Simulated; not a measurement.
**CdP2 (Pna2_1):V_P (site 1), thermodynamic levels from a 24-atom cell**

Wanted: the transition levels of a vacancy in CdP2 (Pna2_1), from a cell of 24 host atoms with 1 P taken out.

Program: an electronic-structure code. Level of theory: place-levels on LDA runs: charge-transition levels and formation energies with image-charge correction and potential alignment at the atomic sites; PAW set soft_1. Results are calculated unless marked as measured.

This is a report of a sequence of runs, with most program output left out.

## 1. The structure

The cell holds 23 atoms: 8 Cd and 15 P. Cell: a = 7.382 Å, b = 11.016 Å, c = 11.121 Å, α = 39.0°, β = 69.8°, γ = 71.3°. It derives from CdP2 (space group Pna2_1). Nearest the centre at fractional (0.417, 0.680, 0.314): P18 at 2.16 Å, P16 at 2.20 Å, Cd7 at 2.53 Å, Cd6 at 2.55 Å, P14 at 3.55 Å, P13 at 3.55 Å, Cd5 at 3.73 Å, Cd8 at 3.77 Å.

Screening for the image-charge correction: ε∞ = (9.62, 10.11, 10.42), ε0 = (11.36, 12.08, 11.43), from a response run on this crystal (DFPT, PBEsol) at that run's own cell.

The cell's shortest repeat is 7.4 Å.

## 2. The runs of each charge state

A transition level is the Fermi level at which two charge states cost the same, so each charge needs its own total energy, at its own relaxed structure.

Each atom starts 0.05 Å or so off its site in a random direction. Forces are taken on a 2×2×2 shifted mesh. The cell holds 1 electron more than the neutral one, with a uniform background that keeps it neutral on the whole.

The sampling was tested on the host first: at the k-points planned (1x1x1 shifted 0.25 0.25 0.25) its energy lies 0.088 eV an atom from the dense-mesh value, so the final energies take a denser sampling.

One state's input; the others differ in charge, spin, start and seed, and in occupations where the table says so.

qm1.relax/input.yaml

```yaml
crystal:
  lattice:
    - [0.0, 5.33006564, 5.10757188]
    - [9.7600382, 0.0, 5.10757188]
    - [9.7600382, 5.33006564, 0.0]
  atoms:
    - { symbol: Cd, position: [0.14968593, 0.09758943, 0.25002365] }
    - { symbol: Cd, position: [0.64968593, 0.59758943, 0.75002365] }
    - { symbol: Cd, position: [0.34758943, 0.39968593, 0.25270099] }
    - { symbol: Cd, position: [0.84758943, 0.89968593, 0.75270099] }
    - { symbol: Cd, position: [0.24997635, 0.99729901, 0.85031407] }
    - { symbol: Cd, position: [0.74997635, 0.49729901, 0.35031407] }
    - { symbol: Cd, position: [0.24729901, 0.49997635, 0.65241057] }
    - { symbol: Cd, position: [0.74729901, -2.365e-05, 0.15241057] }
    - { symbol: P, position: [0.16055721, 0.43626097, 0.06991528] }
    - { symbol: P, position: [0.66055721, 0.93626097, 0.56991528] }
    - { symbol: P, position: [0.18626097, 0.91055721, 0.58326655] }
    - { symbol: P, position: [0.68626097, 0.41055721, 0.08326655] }
    - { symbol: P, position: [0.43008472, 0.16673345, 0.83944279] }
    - { symbol: P, position: [0.93008472, 0.66673345, 0.33944279] }
    - { symbol: P, position: [0.41673345, 0.68008472, 0.31373903] }
    - { symbol: P, position: [0.91673345, 0.18008472, 0.81373903] }
    - { symbol: P, position: [0.42124363, 0.98196383, 0.14015491] }
    - { symbol: P, position: [0.92124363, 0.48196383, 0.64015491] }
    - { symbol: P, position: [0.23196383, 0.67124363, 0.20663763] }
    - { symbol: P, position: [0.73196383, 0.17124363, 0.70663763] }
    - { symbol: P, position: [0.35984509, 0.04336237, 0.57875637] }
    - { symbol: P, position: [0.85984509, 0.54336237, 0.07875637] }
    - { symbol: P, position: [0.29336237, 0.60984509, 0.76803617] }
    - { symbol: P, position: [0.79336237, 0.10984509, 0.26803617] }
  supercell: [1, 1, 1]
  defects: [{ vacancy: 14 }]
total_charge: -1
basis:
  ecutwfc: 420
  xc_grid: 2
hamiltonian:
  xc: lda
  pseudopotentials: { kind: paw, paw: { folder: soft_1 }, xc_functional: pbe }
kpoints:
  mp_grid: { grid: [2, 2, 2], shift: [0.5, 0.5, 0.5] }
scf:
  occupations: { method: fixed }
  max_iter: 80
output:
  forces: true
  charged_corrections:
    epsilon: [9.62, 10.11, 10.42]
    static_epsilon: [11.36, 12.08, 11.43]
relax:
  f_tol: 0.02
  max_steps: 80
  random_displacement: { amplitude: 0.05, seed: 3829 }
checkpoint:
  write: "../qm1.relax.run"
  compress: false
  write_wavefunctions: true
  write_every: 100000
```

Launch:

```console
> dft run input.yaml --threads 8 --pin off --max-ram 15073MiB --backend cpu --events-out ev --progress --plain --runs-dir out
```

The run of this state that the levels use, under LDA:

qm1.point/input.yaml

```yaml
crystal:
  checkpoint: "../qm1.relax.run"
  host: checkpoint
total_charge: -1
basis:
  ecutwfc: 420
  xc_grid: 2
hamiltonian:
  xc: lda
  pseudopotentials: { kind: paw, paw: { folder: soft_1 }, xc_functional: pbe }
kpoints:
  mp_grid: { grid: [2, 2, 2], shift: [0.5, 0.5, 0.5] }
scf:
  occupations: { method: fixed }
  max_iter: 80
output:
  forces: true
  eigenvalues: true
  charged_corrections:
    epsilon: [9.62, 10.11, 10.42]
    static_epsilon: [11.36, 12.08, 11.43]
    defect_position: [0.416733, 0.680085, 0.313739]
  eigenstates: { localisation: true }
  populations: true
  band_densities: [{ bands: [v1, v1] }, { bands: [c1, c1] }]
  write_density: true
  write_potential: true
  volumetric_format: npy
checkpoint:
  write: "../qm1.point.run"
  compress: false
  write_wavefunctions: false
  write_every: 100000
```

Relaxations under LDA at a 2×2×2 shifted mesh; times on 8 threads of Arm Neoverse V2, shared host:

```tsv
charge	moment (μB)	occupations	outcome	steps	largest displacement against the far atoms (Å)	time
−1	0	fixed	converged	10	0.59	41 s
0	1	fixed	converged	6	0.41	49 s
+1	0	fixed	converged	8	0.61	32 s
−1	2	fixed	converged	11	1.09	92 s
+1	2	fixed	converged	9	0.36	80 s
```

Single points under LDA at a 2×2×2 shifted mesh; times on 8 threads of Arm Neoverse V2, shared host:

```tsv
charge	moment (μB)	occupations	outcome	time
−1	0	fixed	converged	9.2 s
0	1	fixed	converged	18 s
+1	0	fixed	converged	9.4 s
−1	2	fixed	converged	19 s
+1	2	fixed	converged	19 s
```

Distances (Å) from the ideal centre to the nearest atoms after relaxation with LDA:

```tsv
charge	moment (μB)	1.	2.	3.	4.	5.	6.
−1	0	P 1.93	Cd 1.95	P 2.16	Cd 2.90	Cd 3.49	P 3.61
−1	2	Cd 1.49	P 2.10	P 2.12	Cd 2.46	P 3.54	Cd 3.60
0	1	P 1.80	P 2.00	Cd 2.67	Cd 2.93	P 3.45	P 3.56
+1	0	P 1.64	P 1.75	Cd 2.90	Cd 3.10	P 3.30	Cd 3.47
+1	2	P 1.83	P 1.98	Cd 2.78	Cd 2.86	P 3.43	P 3.43
```

## 3. Levels against the band edges, LDA, a 2×2×2 shifted mesh

A charged cell interacts with its images and the background, and its potential has another zero than the host's. place-levels removes the first by a point-charge model, screened by the static dielectric constant since the ions have relaxed around the charge, and the second by comparing potentials at atoms far from the defect.

The host is a run of the defect-free crystal in the same cutoffs, grids and k-points, so that basis and sampling errors cancel in part in the differences. Its band edges come from a run of the primitive cell that searches the zone for them. Chemical potentials are energies per atom of P (black phosphorus), run with the same functional and cutoff.

levels.point.yaml

```yaml
host:
  run: host.point.run
  levels_from: { run: edges.point.run }
states: [qm1.point.run, q0_M1.point.run, qp1.point.run, qm1_M2.point.run, qp1_M2.point.run]
geometry_from:
  qm1.point.run: qm1.relax.run
  q0_M1.point.run: q0_M1.relax.run
  qp1.point.run: qp1.relax.run
  qm1_M2.point.run: qm1_M2.relax.run
  qp1_M2.point.run: qp1_M2.relax.run
  host.point.run: host.relax.run
chemical_potentials:
  P:
    energy: -725.958014
    dataset: "<sha256 of the dataset>"
epsilon: [9.62, 10.11, 10.42]
static_epsilon: [11.36, 12.08, 11.43]
vertical:
  - { from: qm1.point.run, to: qm1.point_neutral.run }
  - { from: qp1.point.run, to: qp1.point_neutral.run }
  - { from: qm1_M2.point.run, to: qm1_M2.point_neutral.run }
  - { from: qp1_M2.point.run, to: qp1_M2.point_neutral.run }
```

Launch:

```console
> dft place-levels levels.point.yaml -- --threads 8 --pin off --max-ram 15073MiB
```

Run time: 0.43 s. Hardware: 8 threads of Arm Neoverse V2, shared host.

Under LDA the gap is 1.31 eV, (+1/0) 0.59, (0/−1) 0.63 eV.

Levels between the charges placed, in eV above the valence top:

```tsv
	gap (eV)	(+1/0)	(0/−1)
LDA	1.31	0.59	0.63
```

Corrections by state:

```tsv
charge	moment (μB)	image terms and alignment (eV)	band filling (eV)	ε used	over the lowest of its charge, as the program ranks them, band filling apart (eV)
+1	0.0	-0.234	-	principal values (11.36, 11.43, 12.08)	0.000
0	1.0	0.000	-	-	0.000
−1	0.0	0.542	-	principal values (11.36, 11.43, 12.08)	0.000
+1	2.0	-0.290	-	principal values (11.36, 11.43, 12.08)	0.818
−1	2.0	0.576	-	principal values (11.36, 11.43, 12.08)	0.773
```

The charged structures listed were also run neutral, and place-levels reads from each pair, by the potential or the spins, how wide the charge is by which they differ; that can be the carrier of either run.

```tsv
charge	rms radius (Å)	spread where it is widest against the cell (Å)	wide from (Å)	reading
+1	3.1	2.21	1.20	wide
−1	3.2	2.27	1.20	wide
```

The neutral runs of these pairs need not share the spin of the lowest neutral state, and very wide values only mean spread over the cell.

From the program's caveats on the states, each cut to its opening words:

- charge +1: it parts from the run at its places by a charge that spreads by about 2.2 Å along one vector (1.2 Å or more is wide), by its potential at epsilon [9.62, 10.11, [...]
- charge +1: its displacements don't fall off away from the defect: farther atoms stand 0.089 Å off the host's places
- charge 0 (1 μB): the far atoms show a dipole or second moment of the defect's charge, for which the correction takes or leaves out 0.079 eV: further moments aren't read, and [...]
- charge −1: it parts from the run at its places by a charge that spreads by about 2.3 Å along one vector (1.2 Å or more is wide), by its potential at epsilon [9.62, 10.11, [...]
- charge −1: the far atoms show a dipole or second moment of the defect's charge, for which the correction takes or leaves out 0.067 eV: further moments aren't read, and [...]
- charge −1: its displacements don't fall off away from the defect: farther atoms stand 0.077 Å off the host's places
- charge +1 (2 μB): it parts from the run at its places by a charge that spreads by about 3 Å along one vector (1.2 Å or more is wide), by its potential at epsilon [9.62, 10.11, [...]
- charge +1 (2 μB): the far atoms show a dipole or second moment of the defect's charge, for which the correction takes or leaves out 0.052 eV: further moments aren't read, and [...]
- charge +1 (2 μB): it set out from the moments of a save, which an earlier run chose
- charge +1 (2 μB): its moments are held at its close (magnetization.spin_locking), by a field of 0.262 eV a Bohr magneton, and its energy and levels are of the state that this [...]
- charge +1 (2 μB): filled levels lie above empty ones at the fixed electron count
- charge −1 (2 μB): it parts from the run at its places by a charge that spreads by about 1.8 Å along one vector (1.2 Å or more is wide), by its potential at epsilon [9.62, 10.11, [...]
- charge −1 (2 μB): its moments are held at its close (magnetization.spin_locking), by a field of 0.362 eV a Bohr magneton, and its energy and levels are of the state that this [...]

Chemical potentials of the elements' reference phases, run alike. Formation energies (elemental references), with the Fermi level at the valence top and at the conduction bottom (gap 1.31 eV):

```tsv
charge	at valence top (eV)	at conduction bottom (eV)	correction included (eV)
+1	1.78	3.10	-0.23
0	2.38	2.38	0.00
−1	3.00	1.69	0.54
```

```
Fermi level (eV)  lowest formation energy (eV)
            0.00                          1.78
            0.12                          1.90
            0.24                          2.02
            0.36                          2.14
            0.48                          2.26
            0.60                          2.38
            0.72                          2.29
            0.84                          2.17
            0.96                          2.05
            1.07                          1.93
            1.19                          1.81
            1.31                          1.69
```

## 4. place-levels, LDA, cutoff 200

qm1.s0/input.yaml

```yaml
crystal:
  checkpoint: "../qm1.relax.run"
  host: checkpoint
total_charge: -1
basis:
  ecutwfc: 200
  xc_grid: 2
hamiltonian:
  xc: lda
  pseudopotentials: { kind: paw, paw: { folder: soft_1 }, xc_functional: pbe }
kpoints:
  mp_grid: { grid: [2, 2, 2], shift: [0.5, 0.5, 0.5] }
scf:
  occupations: { method: fixed }
  max_iter: 80
output:
  forces: true
  eigenvalues: true
  charged_corrections:
    epsilon: [9.62, 10.11, 10.42]
    static_epsilon: [11.36, 12.08, 11.43]
    defect_position: [0.416733, 0.680085, 0.313739]
checkpoint:
  write: "../qm1.s0.run"
  compress: false
  write_wavefunctions: false
  write_every: 100000
```

Elapsed: 2.9 s, on 8 threads; peak memory 0.73 GiB.

levels.s0.yaml

```yaml
host:
  run: host.s0.run
  levels_from: { run: edges.s0.run }
states: [qm1.s0.run, q0_M1.s0.run, qp1.s0.run, qm1_M2.s0.run, qp1_M2.s0.run]
geometry_from:
  qm1.s0.run: qm1.relax.run
  q0_M1.s0.run: q0_M1.relax.run
  qp1.s0.run: qp1.relax.run
  qm1_M2.s0.run: qm1_M2.relax.run
  qp1_M2.s0.run: qp1_M2.relax.run
  host.s0.run: host.relax.run
```

Launch:

```console
> dft place-levels levels.s0.yaml -- --threads 8 --pin off --max-ram 15073MiB
```

Wall time 0.21 s (8 threads).

Under LDA the gap is 1.36 eV, (+1/0) 0.65, (0/−1) 0.63 eV; the steps are inverted, so the lowest state changes at (+1/−1) 0.64 eV; the stage before (LDA) gave a gap of 1.31 eV and levels within 0.06 eV of these.

## 5. Levels against the band edges, LDA, cutoff 300

qm1.s1/input.yaml, as its differences from qm1.s0/input.yaml of step 4:

```diff
@@ -5,3 +5,3 @@
 basis:
-  ecutwfc: 200
+  ecutwfc: 300
   xc_grid: 2
@@ -23,3 +23,3 @@
 checkpoint:
-  write: "../qm1.s0.run"
+  write: "../qm1.s1.run"
   compress: false
```

Elapsed: 4.9 s, on 8 threads; peak memory 1.1 GiB; 36 s of CPU time.

levels.s1.yaml

```yaml
host:
  run: host.s1.run
  levels_from: { run: edges.s1.run }
states: [qm1.s1.run, q0_M1.s1.run, qp1.s1.run, qm1_M2.s1.run, qp1_M2.s1.run]
geometry_from:
  qm1.s1.run: qm1.relax.run
  q0_M1.s1.run: q0_M1.relax.run
  qp1.s1.run: qp1.relax.run
  qm1_M2.s1.run: qm1_M2.relax.run
  qp1_M2.s1.run: qp1_M2.relax.run
  host.s1.run: host.relax.run
```

Launch:

```console
> dft place-levels levels.s1.yaml -- --threads 8 --pin off --max-ram 15073MiB
```

It took 0.22 s on 8 threads.

Under LDA the gap is 1.32 eV, (+1/0) 0.60, (0/−1) 0.63 eV; the stage before (LDA) gave a gap of 1.36 eV and levels within 0.06 eV of these.

## 6. place-levels, LDA, cutoff 460

qm1.s2/input.yaml, as its differences from qm1.s1/input.yaml of step 5:

```diff
@@ -5,3 +5,3 @@
 basis:
-  ecutwfc: 300
+  ecutwfc: 460
   xc_grid: 2
@@ -23,3 +23,3 @@
 checkpoint:
-  write: "../qm1.s1.run"
+  write: "../qm1.s2.run"
   compress: false
```

Elapsed: 9.3 s, on 8 threads; peak memory 1.8 GiB.

levels.s2.yaml

```yaml
host:
  run: host.s2.run
  levels_from: { run: edges.s2.run }
states: [qm1.s2.run, q0_M1.s2.run, qp1.s2.run, qm1_M2.s2.run, qp1_M2.s2.run]
geometry_from:
  qm1.s2.run: qm1.relax.run
  q0_M1.s2.run: q0_M1.relax.run
  qp1.s2.run: qp1.relax.run
  qm1_M2.s2.run: qm1_M2.relax.run
  qp1_M2.s2.run: qp1_M2.relax.run
  host.s2.run: host.relax.run
```

Launch:

```console
> dft place-levels levels.s2.yaml -- --threads 8 --pin off --max-ram 15073MiB
```

The job ended after 0.22 s (8 threads).

Under LDA the gap is 1.31 eV, (+1/0) 0.59, (0/−1) 0.63 eV; the stage before (LDA) gave a gap of 1.32 eV and levels within 0.00 eV of these.

## 7. place-levels, LDA, cutoff 600

qm1.s3/input.yaml, as its differences from qm1.s2/input.yaml of step 6:

```diff
@@ -5,3 +5,3 @@
 basis:
-  ecutwfc: 460
+  ecutwfc: 600
   xc_grid: 2
@@ -23,3 +23,3 @@
 checkpoint:
-  write: "../qm1.s2.run"
+  write: "../qm1.s3.run"
   compress: false
```

Wall time 13 s (8 threads); peak memory 2.4 GiB; 1.7 min of CPU time.

levels.s3.yaml

```yaml
host:
  run: host.s3.run
  levels_from: { run: edges.s3.run }
states: [qm1.s3.run, q0_M1.s3.run, qp1.s3.run, qm1_M2.s3.run, qp1_M2.s3.run]
geometry_from:
  qm1.s3.run: qm1.relax.run
  q0_M1.s3.run: q0_M1.relax.run
  qp1.s3.run: qp1.relax.run
  qm1_M2.s3.run: qm1_M2.relax.run
  qp1_M2.s3.run: qp1_M2.relax.run
  host.s3.run: host.relax.run
```

Launch:

```console
> dft place-levels levels.s3.yaml -- --threads 8 --pin off --max-ram 15073MiB
```

It took 0.2 s on 8 threads.

Under LDA the gap is 1.31 eV, (+1/0) 0.59, (0/−1) 0.63 eV; the stage before (LDA) gave a gap of 1.31 eV and levels within 0.00 eV of these.

## 8. place-levels, LDA, cutoff 700

qm1.s4/input.yaml, as its differences from qm1.s3/input.yaml of step 7:

```diff
@@ -5,3 +5,3 @@
 basis:
-  ecutwfc: 600
+  ecutwfc: 700
   xc_grid: 2
@@ -23,3 +23,3 @@
 checkpoint:
-  write: "../qm1.s3.run"
+  write: "../qm1.s4.run"
   compress: false
```

Elapsed: 16 s, on 8 threads; peak memory 2.9 GiB.

levels.s4.yaml

```yaml
host:
  run: host.s4.run
  levels_from: { run: edges.s4.run }
states: [qm1.s4.run, q0_M1.s4.run, qp1.s4.run, qm1_M2.s4.run, qp1_M2.s4.run]
geometry_from:
  qm1.s4.run: qm1.relax.run
  q0_M1.s4.run: q0_M1.relax.run
  qp1.s4.run: qp1.relax.run
  qm1_M2.s4.run: qm1_M2.relax.run
  qp1_M2.s4.run: qp1_M2.relax.run
  host.s4.run: host.relax.run
```

Launch:

```console
> dft place-levels levels.s4.yaml -- --threads 8 --pin off --max-ram 15073MiB
```

It took 0.2 s on 8 threads.

Under LDA the gap is 1.31 eV, (+1/0) 0.59, (0/−1) 0.63 eV; the stage before (LDA) gave a gap of 1.31 eV and levels within 0.00 eV of these.

## 9. Levels against the band edges, LDA, cutoff 800

qm1.s5/input.yaml, as its differences from qm1.s4/input.yaml of step 8:

```diff
@@ -5,3 +5,3 @@
 basis:
-  ecutwfc: 700
+  ecutwfc: 800
   xc_grid: 2
@@ -23,3 +23,3 @@
 checkpoint:
-  write: "../qm1.s4.run"
+  write: "../qm1.s5.run"
   compress: false
```

Wall time 19 s (8 threads); peak memory 3.5 GiB; 2.5 min of CPU time.

levels.s5.yaml

```yaml
host:
  run: host.s5.run
  levels_from: { run: edges.s5.run }
states: [qm1.s5.run, q0_M1.s5.run, qp1.s5.run, qm1_M2.s5.run, qp1_M2.s5.run]
geometry_from:
  qm1.s5.run: qm1.relax.run
  q0_M1.s5.run: q0_M1.relax.run
  qp1.s5.run: qp1.relax.run
  qm1_M2.s5.run: qm1_M2.relax.run
  qp1_M2.s5.run: qp1_M2.relax.run
  host.s5.run: host.relax.run
```

Launch:

```console
> dft place-levels levels.s5.yaml -- --threads 8 --pin off --max-ram 15073MiB
```

Wall time 0.21 s (8 threads).

Under LDA the gap is 1.31 eV, (+1/0) 0.59, (0/−1) 0.63 eV; the stage before (LDA) gave a gap of 1.31 eV and levels within 0.00 eV of these.

## 10. Cost and result

Levels between neighbouring charges, in eV above each run's own valence top:

```tsv
	gap (eV)	(+1/0)	(0/−1)	CPU time a state at this stage (restarts are quicker than cold starts)
LDA, 2×2×2 shifted mesh	1.31	0.59	0.63	1.9 min
cutoff 200 eV	1.36	0.65	0.63	33 s
cutoff 300 eV	1.32	0.60	0.63	59 s
cutoff 460 eV	1.31	0.59	0.63	1.9 min
cutoff 600 eV	1.31	0.59	0.63	2.8 min
cutoff 700 eV	1.31	0.59	0.63	3.4 min
cutoff 800 eV	1.31	0.59	0.63	4.1 min
```

Cost of the single points in the series (mean over the states), on Arm Neoverse V2, shared host:

```tsv
setting	threads	wall time	peak memory (GiB)	SCF cycles	plane waves
cutoff 200 eV	8	4.6 s	1.1	10	3445
cutoff 300 eV	8	8.1 s	1.8	10	6303
cutoff 460 eV	8	15 s	3.1	10	11897
cutoff 600 eV	8	22 s	4.3	10	17747
cutoff 700 eV	8	26 s	5.3	10	22279
cutoff 800 eV	8	32 s	6.4	10	27331
```

## 11. What came out

* gap of the host: 1.31 eV (LDA)
* level (plus 1/0): 0.59 eV above the valence top
* level (0/minus 1): 0.63 eV above the valence top
* lowest of the charges placed, just above the valence top (0.02 eV): +1
* lowest of the charges placed, just below the conduction bottom (0.02 eV): −1
* lowest formation energy at mid-gap of the charges run, elemental references: 2.35 eV

In words: Of the charges placed (−1, 0 and +1), the lowest changes at 0.59 eV (+1/0) and 0.63 eV (0/−1) above the valence top, in a gap of 1.31 eV. Charges above +1 and below −1 were not placed, so these runs say nothing of levels that involve them. States placed: +1 at 0 μB and 2 μB; 0 at 1 μB; −1 at 0 μB and 2 μB. Other spin states or structures, where not listed, weren't placed. Against the last setting (cutoff 800 eV) the levels differ by up to 0.06 eV at cutoff 200 eV, 0.00 eV at cutoff 300 eV, 0.00 eV at cutoff 460 eV, 0.00 eV at cutoff 600 eV, 0.00 eV at cutoff 700 eV; coarse members of the series are not the defect's levels. What this leaves open: the images are only 7.4 Å apart; LDA makes the gap too small and tends to spread out bound carriers; spin–orbit coupling, which can matter with heavy atoms, is left out.

[Logs are printed without paths, hosts, clocks, repeated set-up lines and the standing remarks that a program may print on its own settings, such as how far it seeks lower states.]

[Hosts, paths, dates, database ids (printed as entryN), source tags and the programs' standing remarks are cut or masked in the printed files.]

[Where a table of states has a column of steps, it counts the stored structures, which are thinned; the runs took as many ionic steps or more.]

[A defect's name tells the site on which it was built; relaxed atoms can leave that site.]

[For some hosts the program warned that the k-mesh of the response run may be too coarse for force constants and the static dielectric constant; such warnings are not shown here.]
